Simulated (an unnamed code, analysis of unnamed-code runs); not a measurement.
# A hop of O in YPO4 (I4_1/amd), charge +2, part 3 of 3

How high is the barrier when O changes place in YPO4 (I4_1/amd)? The case: V_O hop (2.6 Å), charge +2, in a cell of 48 host atoms with 1 O taken out.

unnamed code; plane-wave PAW DFT, PBEsol; nudged elastic band between two relaxed defect structures at fixed charge in a uniform background.

So far. Step 2 (Relaxation of the start point, charge +2): Among the atoms that came to bonding distance: O44–P12 1.73 Å (from 3.33). Step 3 (Relaxation of the end point, charge +2): Among the atoms that came to bonding distance: O30–P12 1.73 Å (from 3.33).

### Step 4. Nudged elastic band, charge +2

5 movable images are laid between the ends on straight lines. Each image feels the true force across the path and a spring force along it. The highest image is set to climb to the top of the path.

This step: plane-wave PAW DFT, PBEsol; nudged elastic band between two relaxed defect structures at fixed charge in a uniform background.

qp2.neb/input.yaml

```yaml
crystal:
  lattice:
    - [0.0, 6.89167441, 6.00136777]
    - [6.89167441, 0.0, 6.00136777]
    - [6.89167441, 6.89167441, 0.0]
  atoms:
    - { symbol: "Y", position: [-0.00231709, -0.01207052, 0.00270795] }
    - { symbol: "Y", position: [0.25036761, 0.25510947, 0.25299019] }
    - { symbol: "Y", position: [0.48956446, 0.51347918, 0.51083217] }
    - { symbol: "Y", position: [0.74742118, 0.75805948, 0.75003375] }
    - { symbol: "Y", position: [0.12439215, 0.6471845, 0.87603008] }
    - { symbol: "Y", position: [0.37140395, 0.87456724, 0.13049304] }
    - { symbol: "Y", position: [0.63209923, 0.11351567, 0.36832087] }
    - { symbol: "Y", position: [0.86989803, 0.37606575, 0.62900397] }
    - { symbol: P, position: [0.12081351, 0.62566576, 0.38282731] }
    - { symbol: P, position: [0.3770282, 0.8786545, 0.62338473] }
    - { symbol: P, position: [0.61756635, 0.12891995, 0.87957524] }
    - { symbol: P, position: [0.9841953, 0.36381073, 0.01619203] }
    - { symbol: P, position: [-0.00351668, 0.00980808, 0.49678194] }
    - { symbol: P, position: [0.24717757, 0.22373118, 0.75321937] }
    - { symbol: P, position: [0.50363139, 0.50265814, 0.00394235] }
    - { symbol: P, position: [0.74837134, 0.74270589, 0.25203273] }
    - { symbol: O, position: [0.08860582, 0.23206554, 0.73407475] }
    - { symbol: O, position: [0.33418997, 0.5100537, 0.99746348] }
    - { symbol: O, position: [0.58275331, 0.74499076, 0.24465343] }
    - { symbol: O, position: [0.82633512, 0.02235333, 0.48663618] }
    - { symbol: O, position: [0.20934227, 0.88528982, 0.79107309] }
    - { symbol: O, position: [0.45041818, 0.13278839, 0.04954863] }
    - { symbol: O, position: [0.95083878, 0.63235734, 0.54997519] }
    - { symbol: O, position: [0.13141529, 0.45742882, 0.37398153] }
    - { symbol: O, position: [0.37925022, 0.70826669, 0.62119092] }
    - { symbol: O, position: [0.62641636, 0.96243644, 0.8689761] }
    - { symbol: O, position: [0.9016041, 0.20832402, 0.09879994] }
    - { symbol: O, position: [0.00297396, 0.84127019, 0.66620925] }
    - { symbol: O, position: [0.26629707, 0.05437451, 0.91181633] }
    - { symbol: O, position: [0.51377199, 0.33490622, 0.17409225] }
    - { symbol: O, position: [0.75573289, 0.57200834, 0.41766482] }
    - { symbol: O, position: [0.16517651, 1.00042207, 0.33027176] }
    - { symbol: O, position: [0.41511024, 0.26197126, 0.58529517] }
    - { symbol: O, position: [0.67013436, 0.49546184, 0.83523973] }
    - { symbol: O, position: [0.91685179, 0.73975743, 0.08356199] }
    - { symbol: O, position: [0.05484692, 0.36969408, 0.12250349] }
    - { symbol: O, position: [0.28591782, 0.61962172, 0.39654139] }
    - { symbol: O, position: [0.54519216, 0.87099776, 0.62911483] }
    - { symbol: O, position: [0.7871893, 0.12062659, 0.88547734] }
    - { symbol: O, position: [0.11491855, 0.79289793, 0.21320285] }
    - { symbol: O, position: [0.371291, 0.04488489, 0.45522123] }
    - { symbol: O, position: [0.60386742, 0.30169231, 0.7144631] }
    - { symbol: O, position: [0.87788184, 0.54666744, 0.94557989] }
    - { symbol: O, position: [0.17459923, 0.37782561, 0.82575829] }
    - { symbol: O, position: [0.49683941, 0.66976617, 0.01206651] }
    - { symbol: O, position: [0.73946053, 0.91085477, 0.26092842] }
[... 1 line left out ...]
total_charge: 2
basis:
  ecutwfc: 420
  xc_grid: 2
hamiltonian:
  xc: pbesol
kpoints:
  mp_grid: { grid: [1, 1, 1] }
scf:
  occupations: { method: fermi_dirac, width: 0.01 }
  max_iter: 100
output:
  forces: true
neb:
  images: 5
  f_tol: 0.05
  climbing: true
  initial_path: linear
  max_iterations: 45
  order_check: false
  final_atoms:
    - { symbol: "Y", position: [-0.00070583, -0.01098737, 0.00761076] }
    - { symbol: "Y", position: [0.25681326, 0.23374819, 0.26591062] }
    - { symbol: "Y", position: [0.49630376, 0.49201543, 0.51059878] }
    - { symbol: "Y", position: [0.74881785, 0.75925936, 0.74040709] }
    - { symbol: "Y", position: [0.11455929, 0.63358785, 0.86603557] }
    - { symbol: "Y", position: [0.37523118, 0.87255033, 0.12862663] }
    - { symbol: "Y", position: [0.62225443, 0.10001418, 0.39962853] }
    - { symbol: "Y", position: [0.8767536, 0.37103468, 0.62711068] }
    - { symbol: P, position: [0.12908906, 0.61817534, 0.3782424] }
    - { symbol: P, position: [0.36953965, 0.86862157, 0.63101407] }
    - { symbol: P, position: [0.62583933, 0.12141938, 0.8814876] }
    - { symbol: P, position: [0.76247033, 0.38335783, 0.1162641] }
    - { symbol: P, position: [-0.00182329, 0.00438404, 0.49527473] }
    - { symbol: P, position: [0.24305901, 0.2444627, 0.76230052] }
    - { symbol: P, position: [0.4994119, 0.52339345, -0.02373883] }
    - { symbol: P, position: [0.75019468, 0.73732609, 0.25516506] }
[... 23 lines left out ...]
    - { symbol: O, position: [0.12017114, 0.78471699, 0.21005715] }
    - { symbol: O, position: [0.36729212, 0.03899167, 0.46065178] }
    - { symbol: O, position: [0.61527931, 0.28959743, 0.71494179] }
    - { symbol: O, position: [0.84500943, 0.53885925, 0.96076129] }
    - { symbol: O, position: [0.23289159, 0.41225611, 0.77478291] }
    - { symbol: O, position: [0.48023927, 0.69282119, -0.01545192] }
    - { symbol: O, position: [0.74373441, 0.90584789, 0.26254559] }
    - { symbol: O, position: [0.99076927, 0.17508098, 0.49759815] }
```

Run with:

```bash
> dft run input.yaml --threads 4 --pin off --max-ram 7536MiB --backend cpu --events-out ev --progress --plain --runs-dir out
```

Numbers of over 12 decimals in the logs are rounded to 6 here.

Log:

```text
[...]
Warning: neb: disabling space-group detection — the band's intermediate images generally break the endpoint symmetry, so no spatial operation reduces the k-mesh or symmetrises the density, except that a semilocal band can use its path's symmetry ahead of [...]
[...]
parallel-image band execution: 4 concurrent image workers
NEB image 0
Crystal: 47 atoms, lattice volume = 570.072 Å³
Basis set: ecut = 420 eV, 11153 PW (Γ), exchange–correlation on 128×128×144 points (8 copies of the dense FFT grid, shifted against one another)
Bands: 203, of which v1, the nominal top of the filled ones, is band 156 counted from 1 (155 counted from 0)
Symmetry: 1 space group operations
k-points: 1
[...]
SCF iter   1: F=—  HF=-53749.853529 eV  |F-HF|=—  |Δ(HF+E_count)|=         —  Δρ=5.90e-3  dr2=3.09e-1  ethr=1.77e-3  ⟨swp⟩=7.0  Hψ=1011  notcnv=0  defer=8
[...]
SCF iter  10: F=-53749.769955 eV  HF=-53749.769955 eV  |F-HF|=2.06e-8  |Δ(HF+E_count)|=   1.89e-7  Δρ=2.11e-6  dr2=3.01e-8  ethr=3.21e-11  ⟨swp⟩=5.0  Hψ=641  notcnv=0
SCF 1 converged in 10 iterations: F = -53749.769955 eV  dr2 = 3.01e-8
[...]
NSCF: frozen V_eff on 1 k-points
NEB image 6
SCF iter   1: F=—  HF=-53749.847583 eV  |F-HF|=—  |Δ(HF+E_count)|=         —  Δρ=5.89e-3  dr2=3.09e-1  ethr=1.77e-3  ⟨swp⟩=7.0  Hψ=986  notcnv=0  defer=9
[...]
SCF iter  10: F=-53749.769916 eV  HF=-53749.769916 eV  |F-HF|=2.56e-8  |Δ(HF+E_count)|=   1.85e-7  Δρ=2.18e-6  dr2=3.26e-8  ethr=3.21e-11  ⟨swp⟩=5.0  Hψ=641  notcnv=0
SCF 2 converged in 10 iterations: F = -53749.769916 eV  dr2 = 3.26e-8
[...]
NEB end point (image 0): max|allowed force component| = 5.000e-3 eV/Å (the criterion of neb.relax_end_points is 1.000e-2)
NEB end point (image 6): max|allowed force component| = 1.233e-2 eV/Å (the criterion of neb.relax_end_points is 1.000e-2)
NEB image 1
SCF iter   1: F=—  HF=-53748.422339 eV  |F-HF|=—  |Δ(HF+E_count)|=         —  Δρ=5.82e-3  dr2=3.03e-1  ethr=1.77e-3  ⟨swp⟩=7.0  Hψ=1005  notcnv=0  defer=6
[...]
SCF iter  10: F=-53748.340815 eV  HF=-53748.340814 eV  |F-HF|=1.73e-8  |Δ(HF+E_count)|=   1.01e-7  Δρ=2.54e-6  dr2=3.93e-8  ethr=3.21e-11  ⟨swp⟩=5.0  Hψ=646  notcnv=0
SCF 3 converged in 10 iterations: F = -53748.340815 eV  dr2 = 3.93e-8
NEB image 2
SCF iter   1: F=—  HF=-53745.842157 eV  |F-HF|=—  |Δ(HF+E_count)|=         —  Δρ=5.95e-3  dr2=3.15e-1  ethr=1.77e-3  ⟨swp⟩=7.0  Hψ=1032  notcnv=0  defer=5
[...]
SCF iter  10: F=-53745.752551 eV  HF=-53745.752551 eV  |F-HF|=2.68e-8  |Δ(HF+E_count)|=   2.33e-7  Δρ=4.02e-6  dr2=7.19e-8  ethr=3.21e-11  ⟨swp⟩=5.0  Hψ=648  notcnv=0
SCF 4 converged in 10 iterations: F = -53745.752551 eV  dr2 = 7.19e-8
NEB image 3
SCF iter   1: F=—  HF=-53744.580413 eV  |F-HF|=—  |Δ(HF+E_count)|=         —  Δρ=6.02e-3  dr2=3.19e-1  ethr=1.77e-3  ⟨swp⟩=7.0  Hψ=1033  notcnv=0  defer=7
[...]
SCF iter   9: F=-53744.485732 eV  HF=-53744.485732 eV  |F-HF|=8.16e-8  |Δ(HF+E_count)|=   1.22e-7  Δρ=3.52e-6  dr2=9.61e-8  ethr=3.21e-11  ⟨swp⟩=4.0  Hψ=797  notcnv=0
SCF 5 converged in 9 iterations: F = -53744.485732 eV  dr2 = 9.61e-8
NEB image 4
SCF iter   1: F=—  HF=-53745.841486 eV  |F-HF|=—  |Δ(HF+E_count)|=         —  Δρ=5.95e-3  dr2=3.15e-1  ethr=1.77e-3  ⟨swp⟩=7.0  Hψ=1025  notcnv=0  defer=5
[...]
SCF iter  10: F=-53745.752125 eV  HF=-53745.752125 eV  |F-HF|=2.66e-8  |Δ(HF+E_count)|=   2.34e-7  Δρ=4.02e-6  dr2=7.19e-8  ethr=3.21e-11  ⟨swp⟩=5.0  Hψ=648  notcnv=0
SCF 6 converged in 10 iterations: F = -53745.752125 eV  dr2 = 7.19e-8
NEB image 5
SCF iter   1: F=—  HF=-53748.421227 eV  |F-HF|=—  |Δ(HF+E_count)|=         —  Δρ=5.83e-3  dr2=3.04e-1  ethr=1.77e-3  ⟨swp⟩=7.0  Hψ=1002  notcnv=0  defer=6
[...]
SCF iter  10: F=-53748.340659 eV  HF=-53748.340659 eV  |F-HF|=1.45e-8  |Δ(HF+E_count)|=   1.30e-7  Δρ=2.49e-6  dr2=3.69e-8  ethr=3.21e-11  ⟨swp⟩=5.0  Hψ=647  notcnv=0
SCF 7 converged in 10 iterations: F = -53748.340659 eV  dr2 = 3.69e-8
NEB iter   1: max|band force component| = 1.159e1 eV/Å  barrier→ = 5.2842 eV  barrier← = 5.2842 eV  Δτ_max = 0.1830 Å  (69 SCF iters)
NEB image 1
[...]
iter 1 solved again at ethr=1.08e-4 eV; its pass at ethr=3.10e-3 eV (dr2=3.36e-1 eV) is discarded
[...]
SCF iter   9: F=-53749.014365 eV  HF=-53749.014364 eV  |F-HF|=1.43e-8  |Δ(HF+E_count)|=   2.15e-8  Δρ=1.78e-6  dr2=1.78e-8  ethr=3.21e-11  ⟨swp⟩=5.0  Hψ=655  notcnv=0
SCF 8 converged in 9 iterations: F = -53749.014365 eV  dr2 = 1.78e-8
NEB image 2
[...]
SCF iter   9: F=-53747.583927 eV  HF=-53747.583927 eV  |F-HF|=4.50e-8  |Δ(HF+E_count)|=   2.76e-7  Δρ=2.67e-6  dr2=4.29e-8  ethr=3.21e-11  ⟨swp⟩=5.0  Hψ=663  notcnv=0
SCF 9 converged in 9 iterations: F = -53747.583927 eV  dr2 = 4.29e-8
NEB image 3
[...]
SCF iter   9: F=-53746.867072 eV  HF=-53746.867072 eV  |F-HF|=4.85e-8  |Δ(HF+E_count)|=   3.68e-7  Δρ=3.17e-6  dr2=5.77e-8  ethr=3.21e-11  ⟨swp⟩=5.0  Hψ=653  notcnv=0
SCF 10 converged in 9 iterations: F = -53746.867072 eV  dr2 = 5.77e-8
NEB image 4
[...]
SCF iter   9: F=-53747.581710 eV  HF=-53747.581710 eV  |F-HF|=4.48e-8  |Δ(HF+E_count)|=   2.75e-7  Δρ=2.65e-6  dr2=4.23e-8  ethr=3.21e-11  ⟨swp⟩=5.0  Hψ=659  notcnv=0
SCF 11 converged in 9 iterations: F = -53747.581710 eV  dr2 = 4.23e-8
NEB image 5
[...]
SCF iter   9: F=-53749.013154 eV  HF=-53749.013154 eV  |F-HF|=1.44e-8  |Δ(HF+E_count)|=   1.98e-8  Δρ=1.71e-6  dr2=1.66e-8  ethr=3.21e-11  ⟨swp⟩=3.0  Hψ=774  notcnv=0
SCF 12 converged in 9 iterations: F = -53749.013154 eV  dr2 = 1.66e-8
NEB iter   2: max|band force component| = 5.055e0 eV/Å  barrier→ = 2.9029 eV  barrier← = 2.9028 eV  Δτ_max = 0.1254 Å  (45 SCF iters)
NEB image 1
[...]
SCF iter   9: F=-53749.224238 eV  HF=-53749.224238 eV  |F-HF|=8.62e-9  |Δ(HF+E_count)|=   3.66e-8  Δρ=1.19e-6  dr2=8.52e-9  ethr=3.21e-11  ⟨swp⟩=4.0  Hψ=604  notcnv=0
SCF 13 converged in 9 iterations: F = -53749.224238 eV  dr2 = 8.52e-9
NEB image 2
[...]
SCF iter   9: F=-53748.209928 eV  HF=-53748.209928 eV  |F-HF|=8.64e-8  |Δ(HF+E_count)|=   5.55e-7  Δρ=3.34e-6  dr2=6.74e-8  ethr=3.21e-11  ⟨swp⟩=5.0  Hψ=695  notcnv=0
SCF 14 converged in 9 iterations: F = -53748.209928 eV  dr2 = 6.74e-8
NEB image 3
[...]
SCF iter   9: F=-53747.618142 eV  HF=-53747.618142 eV  |F-HF|=4.17e-8  |Δ(HF+E_count)|=   3.28e-7  Δρ=2.54e-6  dr2=3.81e-8  ethr=3.21e-11  ⟨swp⟩=5.0  Hψ=631  notcnv=0
[...]
NEB iter   6: max|band force component| = 5.755e-1 eV/Å  barrier→ = 1.5229 eV  barrier← = 1.5229 eV  Δτ_max = 0.0641 Å  (43 SCF iters)
[...]
NEB iter   7: max|band force component| = 3.635e-1 eV/Å  barrier→ = 1.4926 eV  barrier← = 1.4926 eV  CI = image 3  Δτ_max = 0.0474 Å  (39 SCF iters)
[...]
NEB iter   8: max|band force component| = 2.779e-1 eV/Å  barrier→ = 1.4942 eV  barrier← = 1.4941 eV  CI = image 3  Δτ_max = 0.0318 Å  (38 SCF iters)
[...]
NEB iter   9: max|band force component| = 1.214e-1 eV/Å  barrier→ = 1.4845 eV  barrier← = 1.4844 eV  CI = image 3  Δτ_max = 0.0089 Å  (35 SCF iters)
NEB image 1
[...]
SCF iter   6: F=-53749.268346 eV  HF=-53749.268346 eV  |F-HF|=6.66e-9  |Δ(HF+E_count)|=   2.17e-8  Δρ=2.20e-6  dr2=2.32e-8  ethr=3.21e-11  ⟨swp⟩=5.0  Hψ=654  notcnv=0
SCF 48 converged in 6 iterations: F = -53749.268346 eV  dr2 = 2.32e-8
NEB image 2
[...]
SCF iter   6: F=-53748.684597 eV  HF=-53748.684597 eV  |F-HF|=3.78e-9  |Δ(HF+E_count)|=   9.55e-9  Δρ=3.37e-6  dr2=5.65e-8  ethr=3.21e-11  ⟨swp⟩=3.0  Hψ=771  notcnv=0
SCF 49 converged in 6 iterations: F = -53748.684597 eV  dr2 = 5.65e-8
NEB image 3
[...]
SCF iter   6: F=-53748.286781 eV  HF=-53748.286781 eV  |F-HF|=3.18e-8  |Δ(HF+E_count)|=   1.35e-7  Δρ=4.01e-6  dr2=8.78e-8  ethr=3.21e-11  ⟨swp⟩=4.0  Hψ=808  notcnv=0
SCF 50 converged in 6 iterations: F = -53748.286781 eV  dr2 = 8.78e-8
NEB image 4
[...]
SCF iter   6: F=-53748.682430 eV  HF=-53748.682430 eV  |F-HF|=3.87e-9  |Δ(HF+E_count)|=   3.29e-8  Δρ=1.89e-6  dr2=1.86e-8  ethr=3.21e-11  ⟨swp⟩=5.0  Hψ=660  notcnv=0
SCF 51 converged in 6 iterations: F = -53748.682430 eV  dr2 = 1.86e-8
NEB image 5
[...]
SCF iter   6: F=-53749.267091 eV  HF=-53749.267091 eV  |F-HF|=6.74e-9  |Δ(HF+E_count)|=   1.94e-8  Δρ=2.08e-6  dr2=2.09e-8  ethr=3.21e-11  ⟨swp⟩=5.0  Hψ=626  notcnv=0
SCF 52 converged in 6 iterations: F = -53749.267091 eV  dr2 = 2.09e-8
NEB image 1
[...]
NEB image 2
[...]
NEB image 4
[...]
NEB image 5
[...]
NEB image 3
[...]
the band table was solved once a step of the walk had ended and its energy, with any forces and stress, was formed, with the checks that follow a solve (749 applications of the Hamiltonian). They found nothing against the state; [...]
NEB iter  10: max|band force component| = 2.986e-2 eV/Å  barrier→ = 1.4832 eV  barrier← = 1.4831 eV  CI = image 3  Δτ_max = 0.0000 Å  (30 SCF iters)
SCF converged after 6 iterations
Free energy (F): -53748.286781 eV
[...]
Internal energy: -53748.286781 eV  (E = F + TS)
E sigma→0 (E₀):  -53748.286781 eV
Fermi energy:    8.249092 eV
[...]
--- Forces (eV/Å), atoms counted from 1 ---
  atom   1  Y     -0.00146017    -0.00154689    -0.00126391
  atom   2  Y     -0.00328440    -0.00635304     0.00815443
  [... 4 atoms left out ...]
  atom   7  Y     -0.01127993    -0.01517407     0.01386213
  [... 4 atoms left out ...]
  atom  12  P      0.00300916     0.00021978     0.00164785
  atom  13  P      0.00373340    -0.01532926     0.00584819
  [... 6 atoms left out ...]
  atom  20  O     -0.00347265     0.00918297    -0.00043652
  [... 6 atoms left out ...]
  atom  27  O      0.01220094    -0.01031967     0.02658574
  [... 3 atoms left out ...]
  atom  31  O     -0.00487096    -0.00575914     0.00612771
  [... 3 atoms left out ...]
  atom  35  O      0.00778428    -0.00368169     0.00052922
  atom  36  O     -0.00196783    -0.00269071     0.00391013
  [... 6 atoms left out ...]
  atom  43  O     -0.00911385     0.01505837    -0.02691305
  [... 3 atoms left out ...]
  atom  47  O     -0.00412207    -0.00331686    -0.00591509
  max |Σ_I F_I| component: 8.35e-5 eV/Å
--- Band table (eV) ---
[...]
this run last wrote the band of iteration 10 to <dir>
--- NEB band (7 images, 10 band iterations, 432 SCF iterations) ---
  forward barrier  = 1.483174 eV
  backward barrier = 1.483135 eV
  lagrangian_above_aufbau_ev (what the smearing adds, to first order; not taken off the barriers): saddle image -0.000000 eV, end points -0.000000 and -0.000000 eV
  climbing image's point = of an order that was not read
  energies are F+E_penalty+E_count in eV, relative to image 0
  image     s (Å)  Δ vs image 0  max|band force component| (eV/Å)
      0    0.0000      0.000000                                 —
      1    0.7062      0.501609                          1.344e-2
      2    1.4124      1.085358                          1.798e-2
  *   3    2.1187      1.483174                          2.677e-2
      4    2.8255      1.087526                          2.986e-2
      5    3.5321      0.502864                          2.222e-2
      6    4.2387      0.000039                                 —
  climbing-image geometry (image 3):
  cell:  # Å, volume = 570.0720 Å³
    - [0.0, 6.89167441, 6.00136777]
    - [6.89167441, 0.0, 6.00136777]
    - [6.89167441, 6.89167441, 0.0]
  atoms:
    - { symbol: Y, position: [0.005777, -0.015214, -0.000845] }
    - { symbol: Y, position: [0.252032, 0.249325, 0.260986] }
    - { symbol: Y, position: [0.494591, 0.497828, 0.515431] }
    - { symbol: Y, position: [0.740838, 0.762354, 0.742866] }
    - { symbol: Y, position: [0.126798, 0.639510, 0.859654] }
    - { symbol: Y, position: [0.373308, 0.873565, 0.131615] }
    - { symbol: Y, position: [0.619804, 0.107670, 0.379081] }
    - { symbol: Y, position: [0.873305, 0.373575, 0.632776] }
    - { symbol: P, position: [0.121981, 0.624967, 0.382074] }
    - { symbol: P, position: [0.373316, 0.873574, 0.622949] }
    - { symbol: P, position: [0.624609, 0.122194, 0.882146] }
    - { symbol: P, position: [0.873412, 0.373502, 0.087678] }
    - { symbol: P, position: [-0.007317, 0.011575, 0.494719] }
    - { symbol: P, position: [0.253419, 0.243074, 0.753901] }
    - { symbol: P, position: [0.493210, 0.504052, 0.003514] }
    - { symbol: P, position: [0.753927, 0.735586, 0.252089] }
    - { symbol: O, position: [0.085393, 0.252944, 0.745496] }
    - { symbol: O, position: [0.323213, 0.503505, 1.001884] }
    - { symbol: O, position: [0.590504, 0.733459, 0.242899] }
    - { symbol: O, position: [0.821330, 0.021108, 0.489155] }
    - { symbol: O, position: [0.205587, 0.881970, 0.788889] }
    - { symbol: O, position: [0.457842, 0.128684, 0.052828] }
    - { symbol: O, position: [0.950871, 0.634324, 0.547848] }
    - { symbol: O, position: [0.130925, 0.455570, 0.374955] }
    - { symbol: O, position: [0.378414, 0.706838, 0.615956] }
    - { symbol: O, position: [0.630364, 0.955065, 0.873570] }
    - { symbol: O, position: [0.856840, 0.209487, 0.104016] }
    - { symbol: O, position: [0.003925, 0.838759, 0.659283] }
    - { symbol: O, position: [0.258514, 0.073051, 0.921156] }
    - { symbol: O, position: [0.505229, 0.341093, 0.176716] }
    - { symbol: O, position: [0.754831, 0.574192, 0.426023] }
    - { symbol: O, position: [0.156115, 1.013700, 0.319971] }
    - { symbol: O, position: [0.423407, 0.243627, 0.581743] }
    - { symbol: O, position: [0.661247, 0.494199, 0.836949] }
    - { symbol: O, position: [0.925274, 0.726057, 0.084704] }
    - { symbol: O, position: [-0.126516, 0.373454, 0.238894] }
    - { symbol: O, position: [0.288740, 0.618468, 0.392495] }
    - { symbol: O, position: [0.541053, 0.865185, 0.629549] }
    - { symbol: O, position: [0.795719, 0.112835, 0.886172] }
    - { symbol: O, position: [0.116234, 0.792104, 0.212118] }
    - { symbol: O, position: [0.368211, 0.040302, 0.454329] }
    - { symbol: O, position: [0.615664, 0.291597, 0.714575] }
    - { symbol: O, position: [0.889780, 0.537584, 0.923495] }
    - { symbol: O, position: [0.241413, 0.406043, 0.776166] }
    - { symbol: O, position: [0.488109, 0.674075, 0.005854] }
    - { symbol: O, position: [0.742669, 0.908414, 0.255086] }
    - { symbol: O, position: [0.991786, 0.172955, 0.508174] }
```

It took 4.2 min on 4 threads of Arm Neoverse V1, shared host; peak memory 2.2 GiB; 11 min of CPU time.

The column dr2 measures how far the density is from self-consistency, as an energy; F and HF (Harris–Foulkes) agree once it is small.

The path, image by image:

```
image  path (Å)  energy (eV)      O36: x, y, z (Å)
    0     0.000       0.0000   3.392, 1.222, 2.548
    1     0.706       0.5016   3.600, 1.140, 2.303
    2     1.412       1.0854   3.870, 1.034, 1.960
    3     2.119       1.4832   4.220, 0.774, 1.482
    4     2.825       1.0875   4.478, 0.421, 1.004
    5     3.532       0.5029   4.582, 0.150, 0.660
    6     4.239       0.0000  4.663, -0.062, 0.416
```

Numbers from this step:

```
free energy      : -53748.2868 eV
barrier forward  : 1.483 eV
barrier backward : 1.483 eV
end less start   : 3.89e-5 eV
hop length       : 2.795 Å
```

Track of the atom that was set to move:

```
image  x (Å)   y (Å)  z (Å)  nearest neighbour  distance (Å)
    0  3.392   1.222  2.548                  P         1.515
    1    3.6    1.14  2.303                  P         1.495
    2   3.87   1.034   1.96                  P         1.478
    3   4.22   0.774  1.482                  P         1.474
    4  4.478   0.421  1.004                  P         1.478
    5  4.582    0.15   0.66                  P         1.495
    6  4.663  -0.062  0.416                  P         1.515
```

The band met its tolerance of 0.05 eV/Å after 10 iterations, with image 3 on top (the start counts as 0). O36, which moves farthest between the ends, has 1 P at 1.52 Å nearest at the start and 1 P at 1.47 Å at the top.

### Step 5. Summary of results

* barrier forward: 1.48 eV
* barrier backward: 1.48 eV
* end less start: 0.00 eV
* hop length: 2.79 Å
* band iterations, as the log counts them: 10

In words: The top of the band lies 1.48 eV above the start and 1.48 eV above the end, which are alike in energy and neighbours. With an assumed prefactor of 1e13 per second it gives one hop a second along this one path at about 570 K; whether such hops link up through the crystal wasn't checked. The order of the top as a saddle was not checked for all atoms, so a bent path could be lower. No image-charge correction is applied; it largely cancels along a path if the charge stays localised alike. What this leaves open: sampling at the zone centre alone can move energies of charged and open-shell states by tenths of an eV or more in cells of this size.

[Logs are printed without paths, hosts, clocks, repeated set-up lines and the standing remarks that a program may print on its own settings, such as how far it seeks lower states.]

[Hosts, paths, dates, database ids (printed as entryN), source tags and the programs' standing remarks are cut or masked in the printed files.]
